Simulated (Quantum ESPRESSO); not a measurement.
**How volume moves the moments of CoTe2 (Mattagamite)**

How does volume change the magnetic state of CoTe2 (Mattagamite)?

Program: Quantum ESPRESSO 7.5. Level of theory: PBE with U = 3.5 eV on Co d (ortho-atomic projectors); plane waves with GBRV 1.5 PBE potentials, no spin-orbit coupling. Results are calculated unless marked as measured.

The database entry behind the starting cell is an old determination (1938), so it need not match the best structure at ambient conditions.

**1. Starting point**

The structure is orthorhombic, space group Pnnm (No. 58). The conventional cell has a = 5.301 Å, b = 6.298 Å, c = 3.882 Å, α = 90.00°, β = 90.00°, γ = 90.00°. Nearest to Co lie 6 Te at 2.55 to 2.60 Å. Nearest to Te lie 3 Co at 2.55 to 2.60 Å and 1 Te at 2.92 Å. Farther neighbours and most contacts between anions are not listed.

Structure file:

```cif
data_structure
_symmetry_space_group_name_H-M 'P 1'
_symmetry_Int_Tables_number 1
_cell_length_a 5.3010
_cell_length_b 6.2980
_cell_length_c 3.8820
_cell_angle_alpha 90.000
_cell_angle_beta 90.000
_cell_angle_gamma 90.000
_cell_volume 129.60
loop_
_atom_site_label
_atom_site_type_symbol
_atom_site_fract_x
_atom_site_fract_y
_atom_site_fract_z
_atom_site_occupancy
Co1 Co 0.00000 0.00000 0.00000 1
Co2 Co 0.50000 0.50000 0.50000 1
Te3 Te 0.22000 0.36000 0.00000 1
Te4 Te 0.28000 0.86000 0.50000 1
Te5 Te 0.78000 0.64000 0.00000 1
Te6 Te 0.72000 0.14000 0.50000 1
```

The cell comes from the Crystallography Open Database.

**2. Volume 0.92, ferro ++**

All lengths scale alike; the factor is that of the volume. Atoms keep their fractional places. Seeded atoms are those given a starting moment.

pw.in reads:

```
&CONTROL
  calculation = 'scf'
  prefix = 'pwscf'
  outdir = './tmp'
  pseudo_dir = './pseudo'
  disk_io = 'nowf'
  tprnfor = .true.
  tstress = .true.
/
&SYSTEM
  ibrav = 0
  celldm(1) = 8
  nat = 6
  ntyp = 2
  ecutwfc = 40
  ecutrho = 280
  nbnd = 42
  occupations = 'smearing'
  smearing = 'fd'
  degauss = 0.00367493
  nspin = 2
  starting_magnetization(1) = 0.1765
  starting_magnetization(2) = 0
/
&ELECTRONS
  conv_thr = 1.2d-08
  electron_maxstep = 150
  mixing_beta = 0.3
/
ATOMIC_SPECIES
Co     58.9332 co_pbe_v1.2.uspp.F.UPF
Te    127.6000 te_pbe_v1.uspp.F.UPF
CELL_PARAMETERS alat
   1.2178560559591    0.0000000000000    0.0000000000000
   0.0000000000000    1.4469076476946    0.0000000000000
   0.0000000000000    0.0000000000000    0.8918538406390
ATOMIC_POSITIONS crystal
Co      0.0000000000    0.0000000000    0.0000000000
Co      0.5000000000    0.5000000000    0.5000000000
Te      0.2200000000    0.3600000000    0.0000000000
Te      0.2800000000    0.8600000000    0.5000000000
Te      0.7800000000    0.6400000000    0.0000000000
Te      0.7200000000    0.1400000000    0.5000000000
K_POINTS automatic
6 6 6 0 0 0
HUBBARD {ortho-atomic}
U Co-3d 3.5000
```

Command:

```sh
$ OMP_NUM_THREADS=1 mpirun -n 2 pw.x -nk 2 -in pw.in > pw.out
```

Log:

```text
Program PWSCF v.7.5 starts

     Message from routine setup:
     using ibrav=0 with symmetry is DISCOURAGED, use correct ibrav instead

     K-points division:     npool     =       2
     Subspace diagonalization in iterative solution of the eigenvalue problem:

     bravais-lattice index     =            0
     lattice parameter (alat)  =       8.0000  a.u.
     unit-cell volume          =     804.6378 (a.u.)^3
     number of atoms/cell      =            6
     number of atomic types    =            2
     number of electrons       =        58.00
     number of Kohn-Sham states=           42
     kinetic-energy cutoff     =      40.0000  Ry
     charge density cutoff     =     280.0000  Ry
     scf convergence threshold =      1.2E-08
     mixing beta               =       0.3000
     number of iterations used =            8  plain     mixing
     Exchange-correlation= SLA  PW   PBE  PBE
                           (   1   4   3   4   0   0   0)
     Hubbard projectors: ortho-atomic
     Hubbard parameters of DFT+U (Dudarev formulation) in eV:
     U(Co-3d) =  3.5000

     Internal variables: lda_plus_u =T, lda_plus_u_kind = 0

     Internal variables: orbital_resolved =F, hub_pot_fix =F, apply_U = F

     celldm(1)=   8.000000  celldm(2)=   0.000000  celldm(3)=   0.000000
     celldm(4)=   0.000000  celldm(5)=   0.000000  celldm(6)=   0.000000

     crystal axes: (cart. coord. in units of alat)
               a(1) = (   1.217856   0.000000   0.000000 )
               a(2) = (   0.000000   1.446908   0.000000 )
               a(3) = (   0.000000   0.000000   0.891854 )

     reciprocal axes: (cart. coord. in units 2 pi/alat)
               b(1) = (  0.821115  0.000000  0.000000 )
               b(2) = (  0.000000  0.691129  0.000000 )
               b(3) = (  0.000000  0.000000  1.121260 )

     PseudoPot. # 1 for Co read from file:
     co_pbe_v1.2.uspp.F.UPF
     Pseudo is Ultrasoft + core correction, Zval = 17.0

     PseudoPot. # 2 for Te read from file:
     te_pbe_v1.uspp.F.UPF
     Pseudo is Ultrasoft + core correction, Zval =  6.0

     atomic species   valence    mass     pseudopotential
     Co               17.00    58.93320     Co( 1.00)
     Te                6.00   127.60000     Te( 1.00)

     Starting magnetic structure
     atomic species   magnetization
     Co              0.176
     Te              0.000

      8 Sym. Ops., with inversion, found ( 4 have fractional translation)

   Cartesian axes

     site n.     atom                  positions (alat units)
         1        Co     tau(   1) = (   0.0000000   0.0000000   0.0000000  )
         2        Co     tau(   2) = (   0.6089280   0.7234538   0.4459269  )
         3        Te     tau(   3) = (   0.2679283   0.5208868   0.0000000  )
         4        Te     tau(   4) = (   0.3409997   1.2443406   0.4459269  )
         5        Te     tau(   5) = (   0.9499277   0.9260209   0.0000000  )
         6        Te     tau(   6) = (   0.8768564   0.2025671   0.4459269  )

     number of k points=    64  Fermi-Dirac smearing, width (Ry)=  0.0037
                       cart. coord. in units 2pi/alat
        k(    1) = (   0.0000000   0.0000000   0.0000000), wk =   0.0046296
        k(    2) = (   0.0000000   0.0000000   0.1868767), wk =   0.0092593
        k(    3) = (   0.0000000   0.0000000   0.3737533), wk =   0.0092593
        k(    4) = (   0.0000000   0.0000000  -0.5606300), wk =   0.0046296
        k(    5) = (   0.0000000   0.1151882   0.0000000), wk =   0.0092593
        [... 59 further k-points ...]

     Dense  grid:    63593 G-vectors     FFT dimensions: (  54,  64,  40)

     Smooth grid:    27557 G-vectors     FFT dimensions: (  40,  48,  30)

     Check: negative core charge=   -0.000006
     Generating pointlists ...
     new r_m :   0.2416 (alat units)  1.9330 (a.u.) for type    1
     new r_m :   0.2416 (alat units)  1.9330 (a.u.) for type    2

     Initial potential from superposition of free atoms

     starting charge      55.9991, renormalised to      58.0000

     STARTING HUBBARD OCCUPATIONS:

     =================== HUBBARD OCCUPATIONS ===================
     ------------------------ ATOM    1 ------------------------
     Tr[ns(  1)] (up, down, total) =   5.00000  2.00000  7.00000
     Atomic magnetic moment for atom   1 =   3.00000
     [... lines left out ...]
     ------------------------ ATOM    2 ------------------------
     Tr[ns(  2)] (up, down, total) =   5.00000  2.00000  7.00000
     Atomic magnetic moment for atom   2 =   3.00000
     [... lines left out ...]
     Number of occupied Hubbard levels =   14.0000

     Atomic wfc used for Hubbard projectors are orthogonalized

     Starting wfcs are   42 randomized atomic wfcs

     Self-consistent Calculation

     iteration #  1     ecut=    40.00 Ry     beta= 0.30
     Davidson diagonalization with overlap
     ethr =  1.00E-02,  avg # of iterations =  5.2

     =================== HUBBARD OCCUPATIONS ===================
     ------------------------ ATOM    1 ------------------------
     Tr[ns(  1)] (up, down, total) =   4.32841  0.84368  5.17209
     Atomic magnetic moment for atom   1 =   3.48473
     [... lines left out ...]
     ------------------------ ATOM    2 ------------------------
     Tr[ns(  2)] (up, down, total) =   4.32841  0.84368  5.17209
     Atomic magnetic moment for atom   2 =   3.48473
     [... lines left out ...]
     Number of occupied Hubbard levels =   10.3442

     total energy              =    -697.48420991 Ry
     estimated scf accuracy    <      14.08406949 Ry

     total magnetization       =     7.03 Bohr mag/cell
     absolute magnetization    =     7.25 Bohr mag/cell

     iteration #  2     ecut=    40.00 Ry     beta= 0.30
     Davidson diagonalization with overlap
     ethr =  1.00E-02,  avg # of iterations =  3.0

     total energy              =    -701.28782719 Ry
     estimated scf accuracy    <      21.65212642 Ry

     total magnetization       =     0.37 Bohr mag/cell
     absolute magnetization    =     0.41 Bohr mag/cell

     [... further iterations left out ...]

     iteration # 19     ecut=    40.00 Ry     beta= 0.30
     Davidson diagonalization with overlap
     ethr =  1.62E-10,  avg # of iterations =  1.2

     total energy              =    -702.66839509 Ry
     estimated scf accuracy    <       0.00000001 Ry

     total magnetization       =     2.00 Bohr mag/cell
     absolute magnetization    =     2.85 Bohr mag/cell

     iteration # 20     ecut=    40.00 Ry     beta= 0.30
     Davidson diagonalization with overlap
     ethr =  2.19E-11,  avg # of iterations =  2.0

     Magnetic moment per site  (integrated on atomic sphere of radius R)
     atom   1 (R=0.242)  charge= 15.7475  magn=  1.1483
     atom   2 (R=0.242)  charge= 15.7475  magn=  1.1483
     atom   3 (R=0.242)  charge=  2.5632  magn= -0.0340
     atom   4 (R=0.242)  charge=  2.5632  magn= -0.0340
     atom   5 (R=0.242)  charge=  2.5632  magn= -0.0340
     atom   6 (R=0.242)  charge=  2.5632  magn= -0.0340

     End of self-consistent calculation

     =================== HUBBARD OCCUPATIONS ===================
     ------------------------ ATOM    1 ------------------------
     Tr[ns(  1)] (up, down, total) =   4.56914  3.42805  7.99719
     Atomic magnetic moment for atom   1 =   1.14109
     [... lines left out ...]
     ------------------------ ATOM    2 ------------------------
     Tr[ns(  2)] (up, down, total) =   4.56914  3.42805  7.99719
     Atomic magnetic moment for atom   2 =   1.14109
     [... lines left out ...]
     Number of occupied Hubbard levels =   15.9944

     Number of k-points >= 100: set verbosity='high' to print the bands.

     the Fermi energy is    12.0148 ev

!    total energy              =    -702.66839510 Ry
     estimated scf accuracy    <          5.3E-09 Ry
     smearing contrib. (-TS)   =      -0.00123515 Ry
     internal energy E=F+TS    =    -702.66715995 Ry

     The total energy is F=E-TS. E is the sum of the following terms:
     one-electron contribution =    -523.71832114 Ry
     hartree contribution      =     292.20746174 Ry
     xc contribution           =    -123.97969722 Ry
     ewald contribution        =    -347.45354669 Ry
     Hubbard energy            =       0.27694336 Ry

     total magnetization       =     2.00 Bohr mag/cell
     absolute magnetization    =     2.85 Bohr mag/cell

     convergence has been achieved in  20 iterations

     Forces acting on atoms (cartesian axes, Ry/au):

     atom    1 type  1   force =     0.00000000    0.00000000    0.00000000
     atom    2 type  1   force =     0.00000000    0.00000000    0.00000000
     atom    3 type  2   force =    -0.00430198    0.00657375   -0.00000000
     atom    4 type  2   force =     0.00430198    0.00657375   -0.00000000
     atom    5 type  2   force =     0.00430198   -0.00657375   -0.00000000
     atom    6 type  2   force =    -0.00430198   -0.00657375   -0.00000000

     Total force =     0.015713     Total SCF correction =     0.000006

     Computing stress (Cartesian axis) and pressure

          total   stress  (Ry/bohr**3)                   (kbar)     P=      160.28
   0.00100685   0.00000000   0.00000000          148.11        0.00        0.00
   0.00000000   0.00117008   0.00000000            0.00      172.12        0.00
   0.00000000   0.00000000   0.00109176            0.00        0.00      160.60

=------------------------------------------------------------------------------=
   JOB DONE.
=------------------------------------------------------------------------------=
```

Wall time 2.9 min (2 MPI ranks of Intel Xeon 6975P-C (Granite Rapids), shared host); peak memory 0.74 GiB; 5.7 min of CPU time.

Spin moment in the atom's sphere by atom:

| atom | spin moment in the atom's sphere (μB) |
| --- | --- |
| Co1 | 1.15 |
| Co2 | 1.15 |
| Te3 | -0.03 |
| Te4 | -0.03 |
| Te5 | -0.03 |
| Te6 | -0.03 |

Read from the output:

```yaml
smearing_term_ts: 0.01681 eV
pressure: 16.03 GPa
magnetization: 2 μB
absolute_magnetization: 2.852 μB
final_state: ferromagnetic
```

**3. Volume 0.92, antiferro +-**

pw.in, as its differences from that of step 2:

```diff
@@ -13,6 +13,6 @@
   nat = 6
-  ntyp = 2
+  ntyp = 3
   ecutwfc = 40
   ecutrho = 280
-  nbnd = 42
+  nbnd = 39
   occupations = 'smearing'
@@ -22,3 +22,4 @@
   starting_magnetization(1) = 0.1765
-  starting_magnetization(2) = 0
+  starting_magnetization(2) = -0.1765
+  starting_magnetization(3) = 0
 /
@@ -30,3 +31,4 @@
 ATOMIC_SPECIES
-Co     58.9332 co_pbe_v1.2.uspp.F.UPF
+Co1    58.9332 co_pbe_v1.2.uspp.F.UPF
+Co2    58.9332 co_pbe_v1.2.uspp.F.UPF
 Te    127.6000 te_pbe_v1.uspp.F.UPF
@@ -37,4 +39,4 @@
 ATOMIC_POSITIONS crystal
-Co      0.0000000000    0.0000000000    0.0000000000
-Co      0.5000000000    0.5000000000    0.5000000000
+Co1     0.0000000000    0.0000000000    0.0000000000
+Co2     0.5000000000    0.5000000000    0.5000000000
 Te      0.2200000000    0.3600000000    0.0000000000
@@ -46,2 +48,3 @@
 HUBBARD {ortho-atomic}
-U Co-3d 3.5000
+U Co1-3d 3.5000
+U Co2-3d 3.5000
```

Log:

```text
     [... lines left out ...]
Program PWSCF v.7.5 starts
     [... lines left out ...]
     number of atoms/cell      =            6
     [... lines left out ...]
     number of electrons       =        58.00
     number of Kohn-Sham states=           39
     kinetic-energy cutoff     =      40.0000  Ry
     charge density cutoff     =     280.0000  Ry
     scf convergence threshold =      1.2E-08
     [... lines left out ...]
      4 Sym. Ops., with inversion, found
     [... lines left out ...]
     number of k points=    80  Fermi-Dirac smearing, width (Ry)=  0.0037
     [... lines left out ...]
     iteration # 26     ecut=    40.00 Ry     beta= 0.30
     [... lines left out ...]
     Magnetic moment per site  (integrated on atomic sphere of radius R)
     atom   1 (R=0.242)  charge= 15.7548  magn=  1.0014
     atom   2 (R=0.242)  charge= 15.7547  magn= -1.0016
     atom   3 (R=0.242)  charge=  2.5613  magn=  0.0116
     atom   4 (R=0.242)  charge=  2.5613  magn= -0.0116
     atom   5 (R=0.242)  charge=  2.5613  magn=  0.0116
     atom   6 (R=0.242)  charge=  2.5613  magn= -0.0116
     [... lines left out ...]
     Tr[ns(  1)] (up, down, total) =   4.50707  3.50713  8.01420
     [... lines left out ...]
     Tr[ns(  2)] (up, down, total) =   3.50706  4.50712  8.01418
     [... lines left out ...]
     the Fermi energy is    12.0433 ev
!    total energy              =    -702.64885918 Ry
     estimated scf accuracy    <          8.4E-09 Ry
     smearing contrib. (-TS)   =      -0.00186271 Ry
     [... lines left out ...]
     total magnetization       =    -0.00 Bohr mag/cell
     absolute magnetization    =     2.43 Bohr mag/cell
     convergence has been achieved in  26 iterations
     [... lines left out ...]
     Total force =     0.018095     Total SCF correction =     0.000023
     [... lines left out ...]
          total   stress  (Ry/bohr**3)                   (kbar)     P=      156.90
     [... lines left out ...]
```

Run time: 4.1 min. Hardware: 2 MPI ranks; peak memory 0.8 GiB.

Spin moment in the atom's sphere by atom:

| atom | spin moment in the atom's sphere (μB) |
| --- | --- |
| Co1 | 1.00 |
| Co2 | -1.00 |
| Te3 | 0.01 |
| Te4 | -0.01 |
| Te5 | 0.01 |
| Te6 | -0.01 |

Numbers from this step:

```
smearing term TS       : 0.02534 eV
pressure               : 15.69 GPa
magnetization          : 0 μB
absolute magnetization : 2.435 μB
final state            : antiferromagnetic
```

[end of part 1 of 2]

[Logs and program files are shortened in this print: banners, set-up blocks, solver, clock and traceback lines can be left out without a mark of their own.]

[Logs are printed without paths, hosts, clocks, repeated set-up lines and the standing remarks that a program may print on its own settings, such as how far it seeks lower states.]

[Hosts, paths, dates, database ids (printed as entryN), source tags and the programs' standing remarks are cut or masked in the printed files.]

[Where a cell is said to come from a database of computed structures, the database is the Materials Project.]
